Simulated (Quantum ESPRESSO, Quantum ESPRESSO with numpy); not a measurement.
# What limits the mobility in GaN, part 2 of 2

Aim: how strongly do carriers in GaN couple to the lattice, and what mobility can be expected? The cell was relaxed beforehand at this level; its volume lies 3.5 % under that of the starting entry.

Quantum ESPRESSO 7.5; DFT LDA, scalar-relativistic, plane waves, PseudoDojo norm-conserving pseudopotentials.

So far. Step 5 (Zone-centre phonons and dielectric response): The ε∞ is isotropic, 5.79. Mean Born charge (rows field, columns displacement), before the sum rule: Ga1 2.65, N2 -2.65 e. Step 6 (dynmat.x): The highest mode in this list at Γ, 553.8 cm⁻¹, is mostly motion of N (83 % of the kinetic energy). The strongest infrared line lies at 554 cm⁻¹ (T_2 G_15 P_4 I+R).

## 8. Models fed with these numbers

The masses and dielectric data now enter closed formulas: Feynman's polaron for polar coupling, and, with the potentials and the stiffness, relaxation times for acoustic, polar and impurity scattering.

This step: DFT LDA, scalar-relativistic, plane waves, PseudoDojo norm-conserving pseudopotentials (Quantum ESPRESSO with numpy post-processing).

Numbers from this step:

```yaml
electron_hydrogenic_level: 23.8 meV, effective-mass donor or acceptor, conductivity mass and static constant
electron_bohr_radius: 29.7 Å
hole_hydrogenic_level: 118 meV, effective-mass donor or acceptor, conductivity mass and static constant
hole_bohr_radius: 6.01 Å
froehlich_estimate_of_the_gap_shift: -130.1 meV, zero-point, weak-coupling estimate
wannier_exciton_binding: 61, 19.8 meV, with eps_inf and with eps_static
```

Parabolic valleys; elastic rates added, polar scattering with in-scattering (Rode's ladder). Electrons at 300 K, model:

| n = N_ionised (cm^-3) | mobility (cm²/Vs) | \|S\| (uV/K) | conductivity (S/cm) | power factor (uW/cm K²) |
| --- | --- | --- | --- | --- |
| 1.00e15 | 2890 | 830 | 0.462 | 0.319 |
| 1.00e16 | 2610 | 637 | 4.18 | 1.69 |
| 1.00e17 | 1770 | 451 | 28.3 | 5.75 |
| 1.00e18 | 813 | 263 | 130 | 8.98 |
| 1.00e19 | 389 | 99 | 624 | 6.14 |
| 1.00e20 | 299 | 28 | 4790 | 3.83 |

Parabolic valleys; elastic rates added, polar scattering with in-scattering (Rode's ladder). Holes at 300 K, model:

| n = N_ionised (cm^-3) | mobility (cm²/Vs) | \|S\| (uV/K) | conductivity (S/cm) | power factor (uW/cm K²) |
| --- | --- | --- | --- | --- |
| 1.00e15 | 157 | 1176 | 0.0251 | 0.0348 |
| 1.00e16 | 154 | 979 | 0.246 | 0.236 |
| 1.00e17 | 139 | 787 | 2.22 | 1.38 |
| 1.00e18 | 96.6 | 602 | 15.5 | 5.6 |
| 1.00e19 | 50.2 | 414 | 80.4 | 13.8 |
| 1.00e20 | 35.2 | 210 | 564 | 24.8 |

Isotropic Froehlich model, one effective LO mode; binding, v, w, mass and radius near 0 K, while the mobility takes v and w at 300 K. Polarons, by row:

| carrier | Froehlich alpha | alpha hw (meV) | Feynman binding energy (meV) | v | w | model mass v²/w² (band masses) | radius (Å) | Hellwarth mobility at 300 K (cm²/Vs) |
| --- | --- | --- | --- | --- | --- | --- | --- | --- |
| electron | 0.386 | 35.1 | 35.4 | 2.99 | 2.9 | 1.06 | 62.8 | 992 |
| hole | 1.05 | 95 | 96.8 | 3.06 | 2.81 | 1.19 | 13.9 | 64.3 |

300 K, model. Table of mobility by carriers; values in cm²/Vs:

| carriers (cm^-3) | electron, mobility | hole, mobility |
| --- | --- | --- |
| 1.0e15 | 2890 | 157 |
| 1.0e16 | 2610 | 154 |
| 1.0e17 | 1770 | 139 |
| 1.0e18 | 813 | 96.6 |
| 1.0e19 | 389 | 50.2 |
| 1.0e20 | 299 | 35.2 |

Models at n = N_ionised = 1e16 cm^-3; no intervalley or optical deformation scattering. Table of electron mobility by temperature; values in cm²/Vs:

| temperature (K) | Hellwarth polaron | acoustic | polar optical | impurity | total |
| --- | --- | --- | --- | --- | --- |
| 100 | 4.3e5 | 2.0e5 | 3.9e6 | 17500 | 14400 |
| 150 | 18600 | 1.1e5 | 1.2e5 | 27300 | 14900 |
| 200 | 4140 | 72400 | 20700 | 37900 | 9150 |
| 300 | 992 | 39400 | 3230 | 61200 | 2610 |
| 400 | 503 | 25600 | 1180 | 86700 | 1070 |
| 500 | 337 | 18300 | 629 | 1.1e5 | 591 |
| 700 | 214 | 11100 | 302 | 1.7e5 | 291 |

Models at n = N_ionised = 1e16 cm^-3; no intervalley or optical deformation scattering. Table of hole mobility by temperature; values in cm²/Vs:

| temperature (K) | Hellwarth polaron | acoustic | polar optical | impurity | total |
| --- | --- | --- | --- | --- | --- |
| 100 | 28200 | 2750 | 2.9e5 | 6650 | 1440 |
| 150 | 1210 | 1500 | 9010 | 10900 | 938 |
| 200 | 269 | 972 | 1540 | 15500 | 505 |
| 300 | 64.3 | 529 | 241 | 25900 | 154 |
| 400 | 32.6 | 344 | 88.1 | 37400 | 67.2 |
| 500 | 21.9 | 246 | 46.8 | 49800 | 38.3 |
| 700 | 14 | 149 | 22.5 | 77200 | 19.3 |

Formulas: α = (e²/4πε₀ħ)(1/ε∞ − 1/ε₀)√(m/2ħω) with the density-of-states mass of one valley; Feynman's variational v and w at temperature (Ōsaka), with Hellwarth's mobility on the conductivity mass; acoustic rate ∝ D² kT g(E)/C; Brooks–Herring impurities; elastic rates added at each energy, and the polar term solved with its in-scattering on Rode's ladder of energies E ± ħω; hydrogenic level 13.6 eV · m/ε₀² on the conductivity mass. The relaxation-time rows were computed again from the same inputs, since a first pass had left out the in-scattering and read low.

The models took:

| Item | Value |
| --- | --- |
| masses from | DFT LDA, scalar-relativistic, plane waves, PseudoDojo norm-conserving pseudopotentials  |
| coupling from | DFT LDA, scalar-relativistic, plane waves, PseudoDojo norm-conserving pseudopotentials  |
| ε∞ | 5.793  |
| ε static | 10.16  |
| LO energy | 90.92 meV, effective (Hellwarth-Biaggio B) |
| longitudinal modulus | 366.3 GPa |
| potential reference | electrostatic potential at the nuclei  |
| electron DOS mass | 0.181 m_e, one valley and band |
| electron conductivity mass | 0.181 m_e |
| electron valleys or bands | 1  |
| electron deformation potential | 6.38 eV (0.5 at least) |
| hole DOS mass | 1.33 m_e, one valley and band |
| hole conductivity mass | 0.895 m_e |
| hole valleys or bands | 3  |
| hole deformation potential | 5.55 eV (0.5 at least) |

## 9. What came out

* electron polaron: α = 0.386, binding 35.4 meV, Hellwarth mobility (polar modes) 992 cm²/Vs at 300 K
* hole polaron: α = 1.05, binding 96.8 meV, Hellwarth mobility (polar modes) 64.3 cm²/Vs at 300 K
* electron mobility, model, 300 K, 1e17 cm⁻³: 1770 cm²/Vs
* hole mobility, model, 300 K, 1e17 cm⁻³: 139 cm²/Vs
* electron hydrogenic level: 23.8 meV, effective-mass donor or acceptor, conductivity mass and static constant
* electron bohr radius: 29.7 Å
* hole hydrogenic level: 118 meV, effective-mass donor or acceptor, conductivity mass and static constant
* hole bohr radius: 6.01 Å
* Fröhlich estimate of the gap shift: -130.1 meV, zero-point, weak-coupling estimate
* Wannier exciton binding: 61, 19.8 meV, with eps_inf and with eps_static

In words: The relaxation-time mobilities include in-scattering, computed again from the inputs after a first pass without it. The electron couples weakly to the polar modes (α under 1), and a band picture holds. The hole couples with intermediate strength, and forms a large polaron of raised mass. The continuum model cannot tell whether a carrier traps itself on a few atoms, as holes do in many halides and oxides. Two models stand side by side: the polaron model dresses the carrier and counts polar modes alone, while the relaxation-time model keeps the bare mass and adds acoustic and impurity scattering, so their mobilities need not agree. Hellwarth's formula also reads low where kT is well under the phonon energy, by about 3kT/2ħω. For electrons at 300 K and 1e16 cm⁻³ the polar optical scattering limits the model's mobility. For holes at 300 K and 1e16 cm⁻³ the polar optical scattering limits the model's mobility. These are closed-form models on parabolic, isotropic bands, good for trends. They leave out intervalley, optical deformation and piezoelectric scattering, so where polar coupling is weak the mobilities can be several times too high, for holes up to ten times. Semilocal functionals usually give gaps that are too small, and light masses that are too light along with them. Spin–orbit coupling is left out, which can shift and split bands of the heavier elements.

Measured cost of this study's runs, whether or not they are used above (LDA, GaN, 2 atoms, cutoff 84 Ry), on shared hosts:

| program | run | k-mesh | hardware | runs | wall time |
| --- | --- | --- | --- | --- | --- |
| Quantum ESPRESSO's pw.x | SCF | 10×10×10 | 4 MPI ranks of Arm Neoverse V1 | 1 | 7.1 s |
| Quantum ESPRESSO's pw.x | bands at fixed density | – | 4 MPI ranks of Arm Neoverse V1 | 1 | 9.6 s |
| Quantum ESPRESSO's ph.x | phonons by linear response | 10×10×10 | 4 MPI ranks of Arm Neoverse V1 | 1 | 2 min |
| Quantum ESPRESSO's dynmat.x | zone-centre modes, IR and Raman | 10×10×10 | 1 thread of Arm Neoverse V1 | 2 | 0.45 s each |

Each time is that of one step. Some steps read the files of earlier runs, which need not all be listed here.

[Launcher and loader lines and one remark on files are left out of these logs.]

[Logs are printed without paths, hosts, clocks, repeated set-up lines and the standing remarks that a program may print on its own settings, such as how far it seeks lower states.]

[Hosts, paths, dates, database ids (printed as entryN), source tags and the programs' standing remarks are cut or masked in the printed files.]
